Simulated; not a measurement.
# Quasiparticle gap of SnSe2 (layers cut from the bulk crystal), part 2 of 2

Aim: the quasiparticle gap of SnSe2 (layers cut from the bulk crystal), starting from PBE.

PBE, then G0W0 on it, plane waves, PAW. Known limits of the many-body steps: finite bands, screening cutoff and k mesh; no spin-orbit coupling in G0W0; screening cutoff under 40 eV in some runs.

So far. Step 2 (Relaxation): The program's warnings for this run: band table not solved further. Step 3 (Bands along the symmetry lines): Over mesh and path the gap is 0.659 eV, from k = (0.150, 0.000, 0.000) to k = (0.500, 0.000, 0.000). The least direct gap found is 0.934 eV, at k = (0.500, 0.000, 0.000).

In doubt: masses and optical values from hybrid runs of this build are listed as unsure (in some of the runs), which bears on the screening that GW takes from such a start.

### Step 4. The quasiparticle correction

G0W0 replaces the xc potential by a self-energy built once from the orbitals of the start. Levels are corrected in the window of bands that the input names, at points of the mesh.

This step: G0W0 on PBE, plane waves, PAW; PAW set soft_1.

input.yaml reads:

```yaml
crystal:
  lattice:
    - [3.8365779286, 0.0, 0.0]
    - [-1.9182889643, 3.3225739498, 0.0]
    - [0.0, 0.0, 41.6]
  atoms:
    - { symbol: Se, position: [0.3333333333, 0.6666666667, 0.3897155451] }
    - { symbol: Sn, position: [0.0, 0.0, 0.4280343979] }
    - { symbol: Se, position: [0.6666666667, 0.3333333333, 0.4663695837] }
    - { symbol: Se, position: [0.3333333333, 0.6666666667, 0.5336304163] }
    - { symbol: Sn, position: [0.0, 0.0, 0.5719656021] }
    - { symbol: Se, position: [0.6666666667, 0.3333333333, 0.6102844549] }
  periodic: [true, true, false]
kpoints:
  mp_grid: { grid: [6, 6, 1] }
hamiltonian:
  xc: pbe
  pseudopotentials: { kind: paw, paw: { folder: soft_1 } }
scf:
  occupations: { method: fixed }
  convergence: { dr2_threshold: 1.0e-10 }
gw:
  n_empty_bands: 631
  ecut_chi: 65.0
  qp_bands: [v2, c2]
  qp_kpoints: band_edges
  screening: { model: contour_deformation }
```

Run with:

```bash
$ dft run input.yaml --threads 2 --pin off --max-ram 92160MiB --backend cuda --events-out ev --progress --plain --runs-dir out --devices 1 --max-vram 13GiB
```

Numbers of over 12 decimals in the logs are rounded to 6 here.

Output:

```text
GPUs: using 1 of 1 available (devices: 1).
[...]
GPU FFT provider: cuFFT
GPU libraries: cuBLAS 13.8.2, cuFFT 12.4.0, cuSOLVER 12.3.4
Crystal: 6 atoms, lattice volume = 530.288 Å³
Basis set: ecut = 420 eV, 10375 PW (Γ)
Bands: 56, of which v1, the nominal top of the filled ones, is band 46 counted from 1 (45 counted from 0)
Symmetry: 12 space group operations
[...]
k-points: 7 of 36
[...]
GPU buffer pool allocated for 209952 grid points (all kernels)
[...]
SCF iter  14: F=-33926.883708 eV  HF=-33926.883708 eV  |F-HF|=1.67e-10  |Δ(HF+E_count)|=  7.28e-11  Δρ=3.51e-8  dr2=4.53e-11  ethr=1.00e-12  ⟨swp⟩=21.7  Hψ=2207  notcnv=0
SCF 1 converged in 14 iterations: F = -33926.883708 eV  dr2 = 4.53e-11
[...]
the band table was solved once the SCF had ended and its energy, with any forces and stress, was formed, with the checks that follow a solve (2012 applications of the Hamiltonian). They found nothing against the state; the energy, forces and stress were not computed again (output.eigenvalues in the input reference)
[...]
G₀W₀ screening: q 1/7
[... further progress lines ...]
SCF converged after 14 iterations
Free energy (F): -33926.883708 eV
[...]
Internal energy: -33926.883708 eV  (E = F + TS)
E sigma→0 (E₀):  -33926.883708 eV
Fermi energy:    -5.937835 eV
[...]
--- Band table (eV; the first three rows and the last of 7) ---
  k-point 0: bands = [... 42 lower, -6.1573, -6.1573, -6.0380, -6.0380, -4.6757, -3.7913, -2.9133, -2.8037, ... 6 higher]
  k-point 1: bands = [... 42 lower, -7.0803, -6.2156, -6.1361, -5.9378, -3.9307, -3.6328, -2.2105, -1.8437, ... 6 higher]
  k-point 2: bands = [... 42 lower, -6.9737, -6.4567, -6.3870, -6.1010, -4.8489, -4.4756, -1.9231, -1.6758, ... 6 higher]
  k-point 6: bands = [... 42 lower, -7.2643, -7.2643, -6.4773, -6.4773, -4.5956, -3.8556, -1.1439, -1.1439, ... 6 higher]
  ° read free of the cell's end (the report's vacuum.weakly_bound_levels)
--- G₀W₀: contour deformation, 7 samples at zero and on the imaginary axis and 2 off it, 36 q-points, 631 empty bands' worth ---
  eigenvalues of the whole cell's RPA ε∞ on this k-mesh (on a slab, of 1 + 4πα/V) = 1.2543, 4.6524, 4.6524; static W/v taken at q = 0 is 0.383567
  bands read: the sum over 677 bands ends inside a degenerate multiplet in 1 slot, whose members it reads at an even weight; the widest, k=0: bands 677 to 678 (counted from 1) at 1/2 each
  gw.qp_kpoints: band_edges: 7 of 7 stored k-points solved, in 1 pass; an edge of the gap read off the rows below is read off those points alone
    ik  band        ε_KS         Σx   Σc(E_QP)       V_xc       Z   E_QP_lin       E_QP  E_QP is
     0    45     -6.0380   -17.4942     1.6692   -15.5423  0.7132    -6.3239    -6.3207  root
     0    46     -6.0380   -17.4942     1.6692   -15.5423  0.7132    -6.3239    -6.3207  root
     0    47     -4.6757   -11.6907    -2.6853   -14.8114  0.7522    -4.2348    -4.2404  root
     0    48     -3.7913   -11.7799    -3.0010   -15.2795  0.7378    -3.2822    -3.2928  root
     1    45     -6.1361   -17.4007     1.7742   -15.3274  0.7089    -6.4390    -6.4352  root
     1    46     -5.9378   -17.5111     1.6695   -15.5575  0.7150    -6.2251    -6.2220  root
     1    47     -3.9307   -11.7361    -3.0260   -15.2444  0.7270    -3.4400    -3.4485  root
     1    48     -3.6328   -12.0133    -3.1620   -15.6912  0.7203    -3.1065    -3.1169  root
     2    45     -6.3870   -17.2661     1.8935   -15.0508  0.7016    -6.7144    -6.7088  root
     2    46     -6.1010   -17.4333     1.7462   -15.3845  0.7111    -6.4074    -6.4036  root
     2    47     -4.8489   -11.2025    -2.7288   -14.3244  0.7383    -4.4507    -4.4558  root
     2    48     -4.4756   -10.8105    -3.0217   -14.2512  0.7354    -4.0497    -4.0567  root
     3    45     -6.5225   -17.2275     1.9569   -14.9404  0.6957    -6.8579    -6.8526  root
     3    46     -6.2093   -17.4021     1.7908   -15.2999  0.7084    -6.5252    -6.5206  root
     3    47     -5.2752   -10.9389    -2.6453   -13.9472  0.7407    -4.9086    -4.9122  root
     3    48     -4.9305   -11.3011    -2.6413   -14.3049  0.7387    -4.5640    -4.5680  root
     4    45     -6.5690   -16.9320     2.0384   -14.5316  0.7002    -6.9383    -6.9310  root
     4    46     -6.0564   -17.3006     1.7844   -15.2035  0.7131    -6.3731    -6.3691  root
     4    47     -3.8804   -11.7235    -3.1523   -15.3683  0.7176    -3.3756    -3.3879  root
     4    48     -3.8491   -12.0620    -3.0721   -15.6326  0.7161    -3.3418    -3.3506  root
     5    45     -6.5468   -16.7912     1.8635   -14.6018  0.7002    -6.8783    -6.8726  root
     5    46     -6.3829   -17.1729     1.9725   -14.8516  0.7044    -6.7380    -6.7316  root
     5    47     -4.4301   -11.5583    -2.8365   -14.8282  0.7293    -3.9889    -3.9966  root
     5    48     -4.2251   -11.5824    -2.9877   -15.0300  0.7228    -3.7578    -3.7652  root
     6    45     -6.4773   -17.0485     1.9571   -14.7487  0.7008    -6.8258    -6.8200  root
     6    46     -6.4773   -17.0485     1.9571   -14.7487  0.7008    -6.8258    -6.8200  root
     6    47     -4.5956   -10.8646    -2.8819   -14.1609  0.7340    -4.1752    -4.1812  root
     6    48     -3.8556   -11.4770    -3.2876   -15.2629  0.7102    -3.3430    -3.3573  root
```

It took 48 s on 1 × NVIDIA H100 80GB HBM3 (shared by 6 runs) with 2 threads of AMD EPYC 7R13 (Zen 3), shared host; peak memory 2.8 GiB.

Numbers from this step:

```yaml
bands_summed: 677
plane_waves_in_the_screening_matrix: 673
q_points_in_the_mesh: 36
g0w0_gap_over_the_corrected_points: 1.310 eV
k_of_the_valence_top: 0, 0.1667, 0
k_of_the_conduction_bottom: 0, -0.5, 0
starting_gap_on_the_mesh: 0.6626 eV
z_at_the_valence_top: 0.7150
z_at_the_conduction_bottom: 0.7407
least_direct_g0w0_gap_over_the_corrected_points: 1.608 eV
```

Over all 7 irreducible mesh points the G0W0 gap is 1.310 eV, from k = (0.000, 0.167, 0.000) to k = (0.000, -0.500, 0.000). The PBE gap of this run on the mesh is 0.663 eV. The two states that bound the G0W0 gap lie that far apart at the start, so the correction of the gap is 1.310 − 0.663 = +0.647 eV.

Labels follow the order of the start: v1 is the top filled band, c1 the lowest empty one; levels that stay degenerate share a row, the window can cut a multiplet, doubted levels are not marked in this list, bands outside the window were not corrected, and the list may be a part of the corrected levels. The levels before and after the correction (eV, zero at the valence-band top of each column):

|  | conduction bottom | valence top |
| --- | --- | --- |
| Kohn-Sham | 0.66 | 0.00 |
| G0W0 | 1.31 | 0.00 |

|  | level | occupation | energy (eV) |
| --- | --- | --- | --- |
| Kohn-Sham | (0 0.167 0) v2 | 2 | -0.198 |
| Kohn-Sham | (0 0.167 0) v1 | 2 | 0.000 |
| Kohn-Sham | (0 0.167 0) c1 | 0 | 2.007 |
| Kohn-Sham | (0 0.167 0) c2 | 0 | 2.305 |
| Kohn-Sham | (0 -0.5 0) v2 | 2 | -0.585 |
| Kohn-Sham | (0 -0.5 0) v1 | 2 | -0.271 |
| Kohn-Sham | (0 -0.5 0) c1 | 0 | 0.663 |
| Kohn-Sham | (0 -0.5 0) c2 | 0 | 1.007 |
| G0W0 | (0 0.167 0) v2 | 2 | -0.213 |
| G0W0 | (0 0.167 0) v1 | 2 | 0.000 |
| G0W0 | (0 0.167 0) c1 | 0 | 2.774 |
| G0W0 | (0 0.167 0) c2 | 0 | 3.105 |
| G0W0 | (0 -0.5 0) v2 | 2 | -0.631 |
| G0W0 | (0 -0.5 0) v1 | 2 | -0.299 |
| G0W0 | (0 -0.5 0) c1 | 0 | 1.310 |
| G0W0 | (0 -0.5 0) c2 | 0 | 1.654 |

The parts of the quasiparticle energy for the two states that bound the G0W0 gap, in eV on the run's own scale (QP = start + Σx + Σc − Vxc, with Σc at the quasiparticle energy):

| edge | k | band | start | Σx | Σc | Vxc | Z | QP |
| --- | --- | --- | --- | --- | --- | --- | --- | --- |
| valence top | (0.000, 0.167, 0.000) | 46 | −5.938 | −17.511 | 1.669 | −15.557 | 0.715 | −6.222 |
| conduction bottom | (0.000, -0.500, 0.000) | 47 | −5.275 | −10.939 | −2.645 | −13.947 | 0.741 | −4.912 |

### Step 5. Spin-orbit coupling

This run has two-component orbitals with spin-orbit coupling.

This step: DFT, PBE with spin-orbit coupling, plane waves, PAW; PAW set soft_1.

input.yaml: that of step 4 with these lines changed.

```diff
@@ -15,13 +15,25 @@
   mp_grid: { grid: [6, 6, 1] }
+  band_path:
+    path:
+      - [0.0, 0.0, 0.0]
+      - [0.5, 0.0, 0.0]
+      - [0.3333333333, 0.3333333333, 0.0]
+      - [0.15, 0.0, 0.0]
+    npoints: 1
 hamiltonian:
   xc: pbe
-  pseudopotentials: { kind: paw, paw: { folder: soft_1 } }
+  pseudopotentials: { kind: paw_fr, paw: { folder: soft_1 } }
 scf:
-  occupations: { method: fixed }
-  convergence: { dr2_threshold: 1.0e-10 }
-gw:
-  n_empty_bands: 631
-  ecut_chi: 65.0
-  qp_bands: [v2, c2]
-  qp_kpoints: band_edges
-  screening: { model: contour_deformation }
+  occupations: { method: fermi_dirac, width: 0.02 }
+  n_extra_bands: 12
+magnetization:
+  noncollinear: true
+  spin_orbit: true
+output:
+  eigenvalues: true
+  forces: true
+  stress: true
+  write_density: true
+  write_potential: true
+  elf: true
+  volumetric_format: npy
```

Output:

```text
[...]
GPUs: using 1 of 1 available (devices: 1).
[...]
non-collinear run that drives no moment, with spin-orbit: no starting moment large enough to seed its density (crystal.atoms[].spin), no starting occupations that ask for one, no magnetisation constraint and no magnetic field, so the semilocal B_xc is pinned to zero
[...]
GPU FFT provider: cuFFT
GPU libraries: cuBLAS 13.8.2, cuFFT 12.4.0, cuSOLVER 12.3.4
Crystal: 6 atoms, lattice volume = 530.288 Å³
Basis set: ecut = 420 eV, 10375 PW (Γ), exchange–correlation on 54×54×576 points (8 copies of the dense FFT grid, shifted against one another)
Bands: 104, of which v1, the nominal top of the filled ones, is band 92 counted from 1 (91 counted from 0)
Symmetry: 12 space group operations + 12 with time reversal
[...]
k-points: 7 of 36
Projection manifold: j_resolved (fully-relativistic pseudo-atomic orbitals)
[...]
GPU buffer pool allocated for 209952 grid points (all kernels)
[...]
SCF iter   1: F=—  HF=-33932.351559 eV  |F-HF|=—  |Δ(HF+E_count)|=         —  Δρ=1.59e-2  dr2=2.00e0  dr2_m=0.00e0 (ungated)  ethr=2.18e-3  |M|=0.00e0 ∫|m|=0.00e0 μB  |m|>n=0.0e0 m-floor=0.0e0 τ_xc=0.0e0  β_m=0.30  ⟨swp⟩=2.0  Hψ=2530  notcnv=0
[...]
spin=Noncollinear: Resta preconditioning applied to the charge; magnetization (m_x, m_y, m_z) channels mix plain (no charge-response kernel on spin).
[...]
site 0: m = (+0.0000, +0.0000, +0.0000) μB, |m| = 0.0000 μB  (R = 1.13 Å)
  site 1: m = (+0.0000, +0.0000, +0.0000) μB, |m| = 0.0000 μB  (R = 1.13 Å)
  site 2: m = (+0.0000, +0.0000, +0.0000) μB, |m| = 0.0000 μB  (R = 1.13 Å)
  site 3: m = (+0.0000, +0.0000, +0.0000) μB, |m| = 0.0000 μB  (R = 1.13 Å)
  site 4: m = (+0.0000, +0.0000, +0.0000) μB, |m| = 0.0000 μB  (R = 1.13 Å)
  site 5: m = (+0.0000, +0.0000, +0.0000) μB, |m| = 0.0000 μB  (R = 1.13 Å)
Free energy (F): -33931.829721 eV
[...]
Internal energy: -33931.829721 eV  (E = F + TS)
E sigma→0 (E₀):  -33931.829721 eV
Entropy (-TS):   -0.000000 eV (-0.000 meV/atom)
Fermi energy:    -5.571065 eV
[...]
--- Forces (eV/Å), atoms counted from 1 ---
  atom   1  Se    -0.00000000     0.00000000    -0.10185784
  atom   2  Sn    -0.00000000    -0.00000000    -0.06397172
  atom   3  Se     0.00000000    -0.00000000    -0.01806762
  atom   4  Se     0.00000000     0.00000000     0.01806762
  atom   5  Sn     0.00000000     0.00000000     0.06397172
  atom   6  Se     0.00000000    -0.00000000     0.10185784
  max |Σ_I F_I| component: 1.39e-17 eV/Å
--- 2D stress c σ (N/m, compression-positive) ---
        2.505350       0.000000       0.000000
       -0.000000       2.505350       0.000000
        0.000000       0.000000       0.000000
  P = ½ c Tr σ = 2.5054 N/m
--- Band table (eV; the first three rows and the last of 7) ---
  k-point 0: bands = [... 88 lower, -6.0193, -6.0193, -5.9006, -5.9006, -4.6578, -4.6578, -3.7761, -3.7761, ... 8 higher]
  k-point 1: bands = [... 88 lower, -6.1196, -6.1196, -5.9022, -5.9022, -3.9267, -3.9267, -3.6257, -3.6257, ... 8 higher]
  k-point 2: bands = [... 88 lower, -6.3563, -6.3563, -6.0717, -6.0717, -4.8365, -4.8365, -4.4647, -4.4647, ... 8 higher]
  k-point 6: bands = [... 88 lower, -6.5170, -6.5170, -6.4348, -6.4348, -4.5891, -4.5891, -3.8492, -3.8492, ... 8 higher]
[key lines of the parts left out:]
SCF converged after 11 iterations
Magnetization: |M| = 0.0000 μB,  M = (+0.0000, +0.0000, +0.0000) μB
```

Wall time 9.7 s (1 × NVIDIA H100 80GB HBM3 (shared by 6 runs) with 2 threads); peak memory 1.5 GiB.

Numbers from this step:

```
gap                             : 0.6435 eV
valence top at                  : Γ
conduction bottom at            : M
least direct gap                : 0.9413 eV
cell height                     : 41.60 Å
thickness between outer atoms   : 9.176 Å
ionisation potential (top face) : 5.901 eV
electron affinity (top face)    : 5.257 eV
```

Over mesh and listed points the gap is 0.643 eV, from k = Γ to k = (0.500, 0.000, 0.000). The least direct gap found is 0.941 eV, at k = (0.500, 0.000, 0.000). PBE+SOC against PBE: 0.643 − 0.659 = −0.016 eV. Mesh, set of files and cutoff are the same, but the valence top lies at another k point, so this need not be the shift of one pair of states. The spin-orbit run sees mesh and listed points alone, so its gap is an upper bound: the coupling can move an edge off these points, and the change over the zone, its sign included where it is small, is not known.

### Step 6. Side by side

Each gap is the least one over the points named; times are wall times on shared hosts, not benchmarks. A G0W0 time includes the run's own self-consistent start. Runs with listed points see these and the mesh alone, so an edge that moves elsewhere is missed. Rows marked * are further runs, not shown as steps, whose inputs differ from the G0W0 step on the same start in the columns given; solver thresholds can differ too. Symmetry makes (0.500, 0.000, 0.000) and (0.000, -0.500, 0.000) one point.

| level | mesh | files, cutoff | bands summed, screening | points | gap (eV) | valence top | conduction bottom | least direct gap (eV) | time |
| --- | --- | --- | --- | --- | --- | --- | --- | --- | --- |
| PBE | 6×6×1 | soft_1 PAW, 420 eV | - | mesh and path | 0.659 | (0.150, 0.000, 0.000) | (0.500, 0.000, 0.000) | 0.934 | 9.2 s |
| PBE+SOC | 6×6×1 | soft_1 PAW, 420 eV | - | mesh and listed points | 0.643 | Γ | (0.500, 0.000, 0.000) | 0.941 | 9.7 s |
| G0W0@PBE* | 6×6×1 | soft_1 PAW, 420 eV | 306, 36 eV | all 7 irreducible mesh points | 1.289 | (0.000, 0.167, 0.000) | (0.000, -0.500, 0.000) | 1.604 | 28 s |
| G0W0@PBE | 6×6×1 | soft_1 PAW, 420 eV | 677, 65 eV | all 7 irreducible mesh points | 1.310 | (0.000, 0.167, 0.000) | (0.000, -0.500, 0.000) | 1.608 | 48 s |

### Step 7. Summary of results

```
PBE gap over mesh and path                      : 0.659 eV, from k = (0.150, 0.000, 0.000) to k = (0.500, 0.000, 0.000)
G0W0@PBE gap over all 7 irreducible mesh points : 1.310 eV, from k = (0.000, 0.167, 0.000) to k = (0.000, -0.500, 0.000)
PBE+SOC gap over mesh and listed points         : 0.643 eV
GW settings                                     : 6×6×1 mesh, 631 empty bands, screening to 65 eV, PAW set soft_1 files
known limits                                    : finite bands, screening cutoff and k mesh; no spin-orbit coupling in G0W0; screening cutoff under 40 eV in some runs
```

**Reading.** Over all 7 irreducible mesh points the G0W0 gap is 1.310 eV, from k = (0.000, 0.167, 0.000) to k = (0.000, -0.500, 0.000). The PBE gap of this run on the mesh is 0.663 eV. The two states that bound the G0W0 gap lie that far apart at the start, so the correction of the gap is 1.310 − 0.663 = +0.647 eV. The valence state moves by −6.222 − (−5.938) = −0.284 eV and the conduction state by −4.912 − (−5.275) = +0.363 eV, on the run's own scale; with 306 bands the edge states move by −0.006 and +0.620 eV, so the split between the edges depends on the bands and cutoff. Over mesh and path, PBE puts the valence top at k = (0.150, 0.000, 0.000), where no G0W0 correction was computed. The G0W0 gap over the whole zone is therefore not known from this run; at its settings it can only be equal to or under the 1.310 eV found, and no correction is carried over from another point. For the start itself the gap is 0.659 eV over mesh and path and 0.663 eV on the mesh of the G0W0 run. From 306 bands and 36 eV to 677 bands and 65 eV the gap moves by 1.310 − 1.289 = +0.021 eV; bands and screening cutoff rise together, so their parts are not told apart. Two runs can't test a law of convergence, so the limit is not known. G0W0 on other starts in this series, not shown as steps and not all at these settings: 1.690 eV on HSE06 (6×6×1, soft_1 PAW, 339 bands, 39 eV). PBE+SOC against PBE: 0.643 − 0.659 = −0.016 eV. Mesh, set of files and cutoff are the same, but the valence top lies at another k point, so this need not be the shift of one pair of states. The spin-orbit run sees mesh and listed points alone, so its gap is an upper bound: the coupling can move an edge off these points, and the change over the zone, its sign included where it is small, is not known. What spin-orbit coupling does to the G0W0 levels was not computed, so no sum with the G0W0 gap is formed. The G0W0 runs are scalar-relativistic. No pair of G0W0 runs that differ in the mesh alone is shown (6×6×1 is a supercell whose nearest images lie 23 Å apart), so the error from the mesh is not known here. G0W0 is shown with one set of atomic data (soft_1 PAW), so the error from the files is not known here. A screening cutoff under 40 eV is crude: G0W0@PBE with 306 bands at 36 eV.

[Paths, hosts, dates, memory and timing lines, banners, echoed tables and standing remarks are left out of the program output.]

[Logs are printed without paths, hosts, clocks, repeated set-up lines and the standing remarks that a program may print on its own settings, such as how far it seeks lower states.]

[Runs of the session that timed out or met a known fault of the program may be left out.]

[Cells called generated may have been cut or substituted from an entry of the Crystallography Open Database or the Materials Project.]

[Hosts, paths, dates, database ids (printed as entryN), source tags and the programs' standing remarks are cut or masked in the printed files.]
